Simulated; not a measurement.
# CrSe2 (model structure) sheet: optical absorption, part 2 of 2

Wanted: the polarisability per area and the absorbance of a CrSe2 (model structure) sheet. The cell was made here by substitution or stacking, whether or not such a phase is known.

DFT, PBE, plane-wave PAW, default files, scalar-relativistic, independent-particle optical response without local fields.

So far: The starting structure; Relaxation.

## 3. Ground state and bands

First the ground state: is it a metal or has it a gap?

This step: DFT, PBE, plane-wave PAW, default files, scalar-relativistic, ground state.

The cell differs from the one that the last finished run ended in (c 29.467 → 17.990 Å).

The input, input.yaml:

```yaml
crystal:
  lattice:
    - [3.4491247183, 2.8e-09, 0.0]
    - [-1.7245623615, 2.9870296254, 0.0]
    - [0.0, 0.0, 17.99]
  atoms:
    - { symbol: Se, position: [0.0, 0.0, 0.4168819477] }
    - { symbol: Se, position: [0.6666666667, 0.3333333333, 0.5831180523] }
    - { symbol: Cr, position: [0.3333333333, 0.6666666667, 0.5], spin: 3.0 }
magnetization:
  spin_polarized: true
kpoints:
  mp_grid: { grid: [9, 9, 1] }
  band_path:
    path:
      - [0.0, 0.0, 0.0]
      - [0.5, 0.0, 0.0]
      - [0.33333333, 0.33333333, 0.0]
      - [0.0, 0.0, 0.0]
    npoints: 20
scf:
  occupations: { method: fermi_dirac, width: 0.05 }
  n_extra_bands: 9
hamiltonian:
  xc: pbe
  pseudopotentials: { kind: paw }
output:
  forces: true
  stress: true
  populations: true
  write_bands: true
  write_density: true
  write_potential: true
  elf: true
  volumetric_format: npy
```

Command:

```
> dft run input.yaml --threads 4 --pin off --max-ram 8192MiB --backend cpu --events-out ev --progress --plain --runs-dir out
```

Numbers of over 12 decimals in the logs are rounded to 6 here.

The log of the run:

```text
[...]
Crystal: 3 atoms, lattice volume = 185.344 Å³
Basis set: ecut = 420 eV, 3577 PW (Γ), exchange–correlation on 48×48×250 points (8 copies of the dense FFT grid, shifted against one another)
Bands: 32, of which v1, the nominal top of the filled ones, is band 23 counted from 1 (22 counted from 0)
Symmetry: 12 space group operations
[...]
k-points: 12 of 81
[...]
Starting moments: Σ|m| = 3 μB on 1 of 3 sites
[...]
SCF iter   1: F=—  HF=-14318.348390 eV  |F-HF|=—  |Δ(HF+E_count)|=         —  Δρ=4.22e-2 (↑4.22e-2 ↓1.97e-2)  dr2=7.26e0  dr2_m=3.85e-1  M=2.024 μB ∫|m|=2.409 μB  β_m=0.30  ethr=3.10e-3  ⟨swp⟩=8.5  Hψ=3704  notcnv=0  defer=2
[...]
SCF iter  10: F=-14317.238226 eV  HF=-14317.238226 eV  |F-HF|=2.62e-10  |Δ(HF+E_count)|=   5.24e-9  Δρ=4.45e-7 (↑4.45e-7 ↓1.81e-7)  dr2=1.28e-9  dr2_m=6.98e-11  M=2.192 μB ∫|m|=3.105 μB  ethr=3.13e-12  ⟨swp⟩=13.7  Hψ=5262  notcnv=0
SCF 1 converged in 10 iterations: F = -14317.238226 eV  dr2 = 1.28e-9
[...]
WARN: The output density's exchange-correlation potential varies sharply where the density is thin. Do not read a vacuum level from v_tot or v_xc, or from such a field of the output density. On a cell that repeats whose density bears no net charge and no dipole along the vacuum's axis use v_es (v_loc + v_h of the components); under efield.dipole_correction with no amplitude use v_es + v_field, which holds any externa [...]
NSCF: frozen V_eff on 61 k-points
SCF converged after 10 iterations
Magnetization: 2.1923 μB (24.0962 up, 21.9038 down)
Absolute magnetization: 3.0852 μB (∫|ρ↑−ρ↓|, with the PAW one-centre terms)
[...]
Per-site moments (μB) at R_I (Å): [(-0.155178, 1.027232), (-0.155178, 1.027232), (2.380926, 1.027232)]
Free energy (F): -14317.238226 eV
[...]
Internal energy: -14317.218545 eV  (E = F + TS)
E sigma→0 (E₀):  -14317.228386 eV
Entropy (-TS):   -0.019681 eV (-6.560 meV/atom)
Fermi energy:    -0.408532 eV
[...]
--- Forces (eV/Å), atoms counted from 1 ---
  atom   1  Se    -0.00000000     0.00000000    -0.00413152
  atom   2  Se     0.00000000    -0.00000000     0.00413152
  atom   3  Cr     0.00000000     0.00000000     0.00000000
  max |Σ_I F_I| component: 1.16e-18 eV/Å
--- Stress (GPa, compression-positive) ---
        0.009096      -0.000000      -0.000000
       -0.000000       0.009096       0.000000
       -0.000000       0.000000       0.010912
  P = ⅓ Tr σ = 0.0097 GPa (0.097 kbar)
--- Band table (eV; the first three rows and the last of 24) ---
  k-point 0 ↑: bands = [... 19 lower, -1.5817, -1.5651, -1.5651, -1.1312, 0.5348, 0.5348, 2.6014, 2.6014, ... 5 higher]
  k-point 1 ↑: bands = [... 19 lower, -1.8765, -1.7035, -1.3208, -1.2201, 0.0973, 0.4907, 1.8710, 2.4547, ... 5 higher]
  k-point 2 ↑: bands = [... 19 lower, -2.8725, -1.9183, -1.4885, -1.1461, -0.2891, 0.2200, 1.2181, 2.2618, ... 5 higher]
  k-point 11 ↓: bands = [... 19 lower, -3.2234, -2.4121, -2.4121, 1.5121, 1.7646, 1.7646, 2.5066, 2.5066, ... 5 higher]
--- Löwdin populations: 3 sites ---
  site symbol       q [e]    m [muB]
     0     Se     16.2082    -0.2435
     1     Se     16.2082    -0.2435
     2     Cr     13.4151     2.6583
  spilling = 0.003665 (of n_electrons = 46.000000)
```

Run time: 2.2 s. Hardware: 4 threads of AMD EPYC 9R45, shared host; peak memory 0.73 GiB.

Read-outs, printed or worked out from the files:

| Item | Value |
| --- | --- |
| free energy | -14317.2382 eV |
| Fermi energy | -0.4085 eV |
| magnetization | 2.192 μB |
| absolute magnetization | 3.085 μB |
| site moments | -0.1552, -0.1552, 2.381 μB |
| electrons | 46 |
| symmetry operations | 12 |
| gap on the path | 0 eV |

There are states at the Fermi level within the smearing, so the occupations stay smeared and the carriers get a Drude term.

Both spins together. Electronic bands along the path, in eV, zero at the Fermi level; # counts the bands kept:

```
  point    #14    #15    #16    #17   #18   #19   #20   #21
      Γ   0.72   0.72   0.94   0.94  1.24  1.24  1.57  3.01
halfway  -0.85  -0.59   0.06   0.52  1.07  1.65  2.13  2.23
      M  -1.04  -0.92  -0.60  -0.27  0.73  2.07  2.43  2.51
halfway  -1.89  -0.67  -0.38  -0.20  1.43  1.84  2.11  2.32
      K  -2.00  -0.72  -0.20  -0.20  1.89  1.89  1.92  2.17
halfway  -0.94  -0.89   0.04   0.25  1.50  1.76  1.88  2.18
      Γ   0.72   0.72   0.94   0.94  1.24  1.24  1.57  3.01
```

Spin density in the ca plane at fractional y = 0.000, with atoms of Se within 0.2 Å of it.

Values in units of 1e-2 e/Å³, 5 rows by 16 columns, each cell a mean:
```
 0.0  0.0  0.0  0.0  0.0 -0.1 -1.4 -2.3  0.6 -0.4 -0.1  0.0  0.0  0.0  0.0  0.0
 0.0  0.0  0.0  0.0  0.0 -0.1 -1.6  2.2  3.4 -1.4 -0.3  0.0  0.0  0.0  0.0  0.0
 0.0  0.0  0.0  0.0  0.0 -0.1 -0.3  6.0  4.6 -2.0 -0.3  0.0  0.0  0.0  0.0  0.0
 0.0  0.0  0.0  0.0  0.0 -0.2 -2.4  0.4  2.5 -1.0 -0.2  0.0  0.0  0.0  0.0  0.0
 0.0  0.0  0.0  0.0  0.0  0.0  0.5 -2.5  0.3 -0.3 -0.1  0.0  0.0  0.0  0.0  0.0
```
Atoms in or near the plane, at fractional coordinates: Se at (0.42, 0.00).

ELF in the ca plane at fractional y = 0.000, with atoms of Se within 0.2 Å of it. It is the smooth field of the valence electrons, not physical close to the nuclei.

Values, 5 rows by 16 columns, each cell a mean:
```
0.00 0.00 0.00 0.00 0.17 0.75 0.65 0.63 0.16 0.15 0.05 0.00 0.00 0.00 0.00 0.00
0.00 0.00 0.00 0.00 0.03 0.33 0.61 0.41 0.30 0.62 0.36 0.04 0.00 0.00 0.00 0.00
0.00 0.00 0.00 0.00 0.00 0.05 0.23 0.19 0.34 0.75 0.54 0.07 0.00 0.00 0.00 0.00
0.00 0.00 0.00 0.00 0.06 0.49 0.72 0.52 0.26 0.50 0.25 0.02 0.00 0.00 0.00 0.00
0.00 0.00 0.00 0.01 0.20 0.79 0.56 0.61 0.14 0.08 0.02 0.00 0.00 0.00 0.00 0.00
```
Atoms in or near the plane, at fractional coordinates: Se at (0.42, 0.00).

## 4. Spectrum

With the density converged, the vertical transitions are summed over the zone.

This step: DFT, PBE, plane-wave PAW, default files, scalar-relativistic, independent-particle optical response without local fields.

input.yaml, the sections that differ from step 3:

```yaml
kpoints:
  mp_grid: { grid: [12, 12, 1] }
scf:
  occupations: { method: fermi_dirac, width: 0.05 }
output:
  optics:
    e_range: [0, 12]
    de: 0.05
    sigma: 0.1
    drude_damping: 0.05
    nscf_kmesh: { grid: [21, 21, 1] }
    bands: { spectra_wanted_up_to: 12 }
# crystal, magnetization, hamiltonian: as in step 3
```

The log of the run:

```text
[...]
Crystal: 3 atoms, lattice volume = 185.344 Å³
Basis set: ecut = 420 eV, 3577 PW (Γ)
Bands: 30, of which v1, the nominal top of the filled ones, is band 23 counted from 1 (22 counted from 0)
Symmetry: 12 space group operations
[...]
k-points: 19 of 144
[...]
Starting moments: Σ|m| = 3 μB on 1 of 3 sites
[...]
SCF iter   1: F=—  HF=-14318.322681 eV  |F-HF|=—  |Δ(HF+E_count)|=         —  Δρ=4.28e-2 (↑4.28e-2 ↓1.98e-2)  dr2=7.43e0  dr2_m=3.98e-1  M=2.018 μB ∫|m|=2.412 μB  β_m=0.30  ethr=3.10e-3  ⟨swp⟩=9.1  Hψ=5553  notcnv=0
[...]
SCF iter  12: F=-14317.234629 eV  HF=-14317.234629 eV  |F-HF|=1.09e-11  |Δ(HF+E_count)|=  1.09e-11  Δρ=5.03e-9 (↑3.78e-9 ↓5.03e-9)  dr2=5.71e-14  dr2_m=2.44e-14  M=2.138 μB ∫|m|=3.101 μB  ethr=1.00e-12  ⟨swp⟩=9.7  Hψ=4115  notcnv=0
SCF 1 converged in 12 iterations: F = -14317.234629 eV  dr2 = 5.71e-14
[...]
WARN: output.optics: on 15 of the rows wanted, those up to 12.000 eV, the energy-loss function is not bounded in the bands left out, and is left empty along some axis. In full: what the bands over the 56 summed would add to eps1, eps2 and the energy-loss function is held between a lower and an upper bound (8 Lanczos steps). eps1, eps2 and their loss function (loss_summed_bands) are given on every row as the summed ba [...]
SCF converged after 12 iterations
Magnetization: 2.1385 μB (24.0692 up, 21.9308 down)
Absolute magnetization: 3.0803 μB (∫|ρ↑−ρ↓|, with the PAW one-centre terms)
[...]
Per-site moments (μB) at R_I (Å): [(-0.163393, 1.027232), (-0.163393, 1.027232), (2.357287, 1.027232)]
Free energy (F): -14317.234629 eV
[...]
Internal energy: -14317.213967 eV  (E = F + TS)
E sigma→0 (E₀):  -14317.224298 eV
Entropy (-TS):   -0.020661 eV (-6.887 meV/atom)
Fermi energy:    -0.417538 eV
[...]
--- Band table (eV; the first three rows and the last of 38) ---
  k-point 0 ↑: bands = [... 19 lower, -1.5718, -1.5577, -1.5577, -1.1275, 0.5526, 0.5526, 2.6107, 2.6107, ... 3 higher]
  k-point 1 ↑: bands = [... 19 lower, -1.7306, -1.6400, -1.3571, -1.2100, 0.2608, 0.5318, 2.1417, 2.5205, ... 3 higher]
  k-point 2 ↑: bands = [... 19 lower, -2.3441, -1.8171, -1.4017, -1.0855, -0.1250, 0.4089, 1.4146, 2.3517, ... 3 higher]
  k-point 18 ↓: bands = [... 19 lower, -3.2192, -2.4129, -2.4129, 1.4971, 1.7411, 1.7411, 2.4958, 2.4958, ... 3 higher]
```

The job ended after 21 s (4 threads; peak memory 2.1 GiB; 80 s of CPU time).

Numbers from this step:

- magnetization: 2.138 μB
- absolute magnetization: 3.080 μB
- site moments: -0.1634, -0.1634, 2.357 μB
- strongest absorbance peak: 1.766 eV
- peak absorbance: 16.30 %
- bands summed: 56
- spectra valid up to: 17.61 eV
- program's estimate of the k-sum error in Im epsilon: 0.37 %
- electrons in the f-sum: 17.95

The absorbance of the free sheet, E ∥ x or y has structure finer than the step of the table below, so its rows give means over 0.5 eV, whole bins alone (the curve runs from 0.3 to 12 eV). Peaks (eV: height): 1.75: 16.2, 2.70: 10.2, 3.55: 14.2, 6.50: 6.55, 10.00: 15.2.

Table of absorbance of the free sheet, E ∥ x or y by photon energy; means over each step:

photon energy (eV), absorbance of the free sheet, E ∥ x or y (%) and a bar from the least value:
```
      1.0        2.4 
      1.5        8.7 ################
      2.0       11.5 #######################
      2.5        9.2 #################
      3.0        9.1 #################
      3.5       12.2 #########################
      4.0       11.1 ######################
      4.5        8.7 ################
      5.0        7.8 ##############
      5.5        5.4 #######
      6.0        5.2 #######
      6.5        5.5 ########
      7.0        4.7 ######
      7.5        7.2 ############
      8.0        7.4 ############
      8.5       10.1 ###################
      9.0       12.2 ########################
      9.5       13.8 ############################
     10.0       14.4 ##############################
     10.5       12.0 ########################
     11.0       10.3 ####################
     11.5        9.7 ##################
```

Im polarisability per area, E ∥ x or y against photon energy; read off at these points:

```csv
photon energy (eV),"Im polarisability per area, E ∥ x or y (Å)"
0.500,8.32
0.750,2.51
1.000,2.68
1.250,6.76
1.500,8.34
1.750,17.5
2.000,9.57
2.250,6.97
2.500,6.32
2.750,6.25
3.000,5.08
3.250,5.18
3.500,7.31
3.550,7.34
3.750,5.80
4.000,4.74
4.250,4.07
4.500,3.30
4.750,2.75
5.000,2.65
5.250,2.34
5.500,1.57
5.750,1.54
6.000,1.33
6.250,1.20
6.500,1.70
6.750,1.08
7.000,1.05
7.250,1.41
7.500,1.63
7.750,1.65
8.000,1.41
8.250,1.83
8.500,2.10
8.750,2.27
9.000,2.45
9.250,2.40
9.500,2.75
9.750,2.72
9.950,2.84
10.000,2.83
10.250,2.35
10.500,2.05
10.750,1.67
11.000,1.61
11.250,1.68
11.500,1.46
11.750,1.38
12.000,1.42
```

Table of Re polarisability per area, E ∥ x or y by photon energy:

| photon energy (eV) | Re polarisability per area, E ∥ x or y (Å) |
| --- | --- |
| 0.5 | -11.6 |
| 1.0 | 6.22 |
| 1.5 | 8.63 |
| 2.0 | -1.58 |
| 2.5 | 0.449 |
| 3.0 | 0.659 |
| 3.5 | 0.624 |
| 4.0 | -1.60 |
| 4.5 | -1.92 |
| 5.0 | -1.58 |
| 5.5 | -1.22 |
| 6.0 | -0.831 |
| 6.5 | -0.304 |
| 7.0 | 0.00802 |
| 7.5 | 0.255 |
| 8.0 | 0.413 |
| 8.5 | 0.632 |
| 9.0 | 0.219 |
| 9.5 | -0.104 |
| 10.0 | -0.900 |
| 10.5 | -1.42 |
| 11.0 | -0.967 |
| 11.5 | -1.29 |
| 12.0 | -1.15 |

## 5. Summary of results

```
gap on the path           : 0 eV
strongest absorbance peak : 1.77 eV
peak absorbance           : 16.3 %
```

In words: At this level (PBE, independent particles) the CrSe2 sheet is metallic or nearly so and absorbs 9.1 % of green light at normal incidence. In the base run the highest peak of the absorbance, the carriers’ rise at the lowest energies apart, is 16.3 % of normally incident light, at 1.77 eV (E ∥ x, up to 12 eV). The carriers' damping of 0.05 eV is typed, not computed; it shapes the response at the lowest energies. The magnetic state comes from one start and need not be the lowest. In the base run the cell is 18.0 Å high, and the in-plane polarisability is (ε − 1) times that height over 4π; a run in another cell uses its own height. The Fermi-Dirac width of 0.05 eV acts as an electron temperature of 580 K in the carriers' term.

[Logs are printed without paths, hosts, clocks, repeated set-up lines and the standing remarks that a program may print on its own settings, such as how far it seeks lower states.]

[Hosts, paths, dates, database ids (printed as entryN), source tags and the programs' standing remarks are cut or masked in the printed files.]
